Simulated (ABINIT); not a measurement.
Two runs on MgS (F-43m).

```xyz
2
Lattice="0.0000 2.8331 2.8331 2.8331 0.0000 2.8331 2.8331 2.8331 0.0000" Properties=species:S:1:pos:R:3 pbc="T T T"
Mg    0.0000    0.0000    0.0000
S     4.2497    4.2497    4.2497
```

The cell and positions are those that the Materials Project relaxed with its own functionals (PBE, PBE+U or r2SCAN), kept fixed. This is not the form that MgS usually takes at ambient conditions.

The first (ABINIT, G0W0 on LDA, norm-conserving files, 4×4×4 mesh, 38 bands, screening to 106.1 eV, Godby-Needs plasmon pole) moved the gap on the mesh from 3.17 eV to 4.92 eV.

What gap does the second give (ABINIT, evGW on LDA, norm-conserving files, 4×4×4 mesh, 38 bands, screening to 106.1 eV, Godby-Needs plasmon pole, carried to self-consistency)?

5.72 eV, that is +0.80 eV from the first. Updating W too weakens the screening and widens the gap further.

The 4×4×4 mesh is coarse for this cell, which bears on the long-range parts of exchange and screening.

In the updated screening the q = 0 part is built from Kohn-Sham bands under a rigid shift, the other q from the quasiparticle levels.

Wall times in the study that this comes from, which may hold more runs than are used here (ABINIT, LDA, MgS, 2 atoms, cutoff 38 Ha), all on 4 MPI ranks of Arm Neoverse N1, shared host:

| run | k-mesh | bands | screening cutoff | frequencies | runs | wall time |
| --- | --- | --- | --- | --- | --- | --- |
| SCF | 6×6×6 | – | – | – | 1 | 14 s |
| states at fixed density | 4×4×4 | 42 | – | – | 1 | 12 s |
| screening | 4×4×4 | 38 | 3.9 Ha | plasmon pole | 1 | 12 s |
| G0W0 self-energy | 4×4×4 | 38 | 3.9 Ha | plasmon pole | 1 | 4.2 s |
| screening, one cycle | 4×4×4 | 38 | 3.9 Ha | plasmon pole | 6 | 4 to 11 s each |
| evGW self-energy, one cycle | 4×4×4 | 38 | 3.9 Ha | plasmon pole | 3 | 61 s each |

Each time is that of one step. Some steps read the files of earlier runs, which need not all be listed here.

[Paths, hosts, dates, memory and timing lines, banners, echoed tables and standing remarks are left out of the program output.]

[Logs are printed without paths, hosts, clocks, repeated set-up lines and the standing remarks that a program may print on its own settings, such as how far it seeks lower states.]

[Runs of the session that timed out or met a known fault of the program may be left out.]

[Hosts, paths, dates, database ids (printed as entryN), source tags and the programs' standing remarks are cut or masked in the printed files.]

[G0W0 gaps are taken among the corrected bands and points alone; a level outside them can change the order at an edge.]

[Where the unnamed code stands beside ABINIT at settings called matched, ABINIT's density can come from a denser mesh and the files from another edition; pairs whose starting gaps differed by over 0.03 eV were left out, so agreement reads better than it is.]
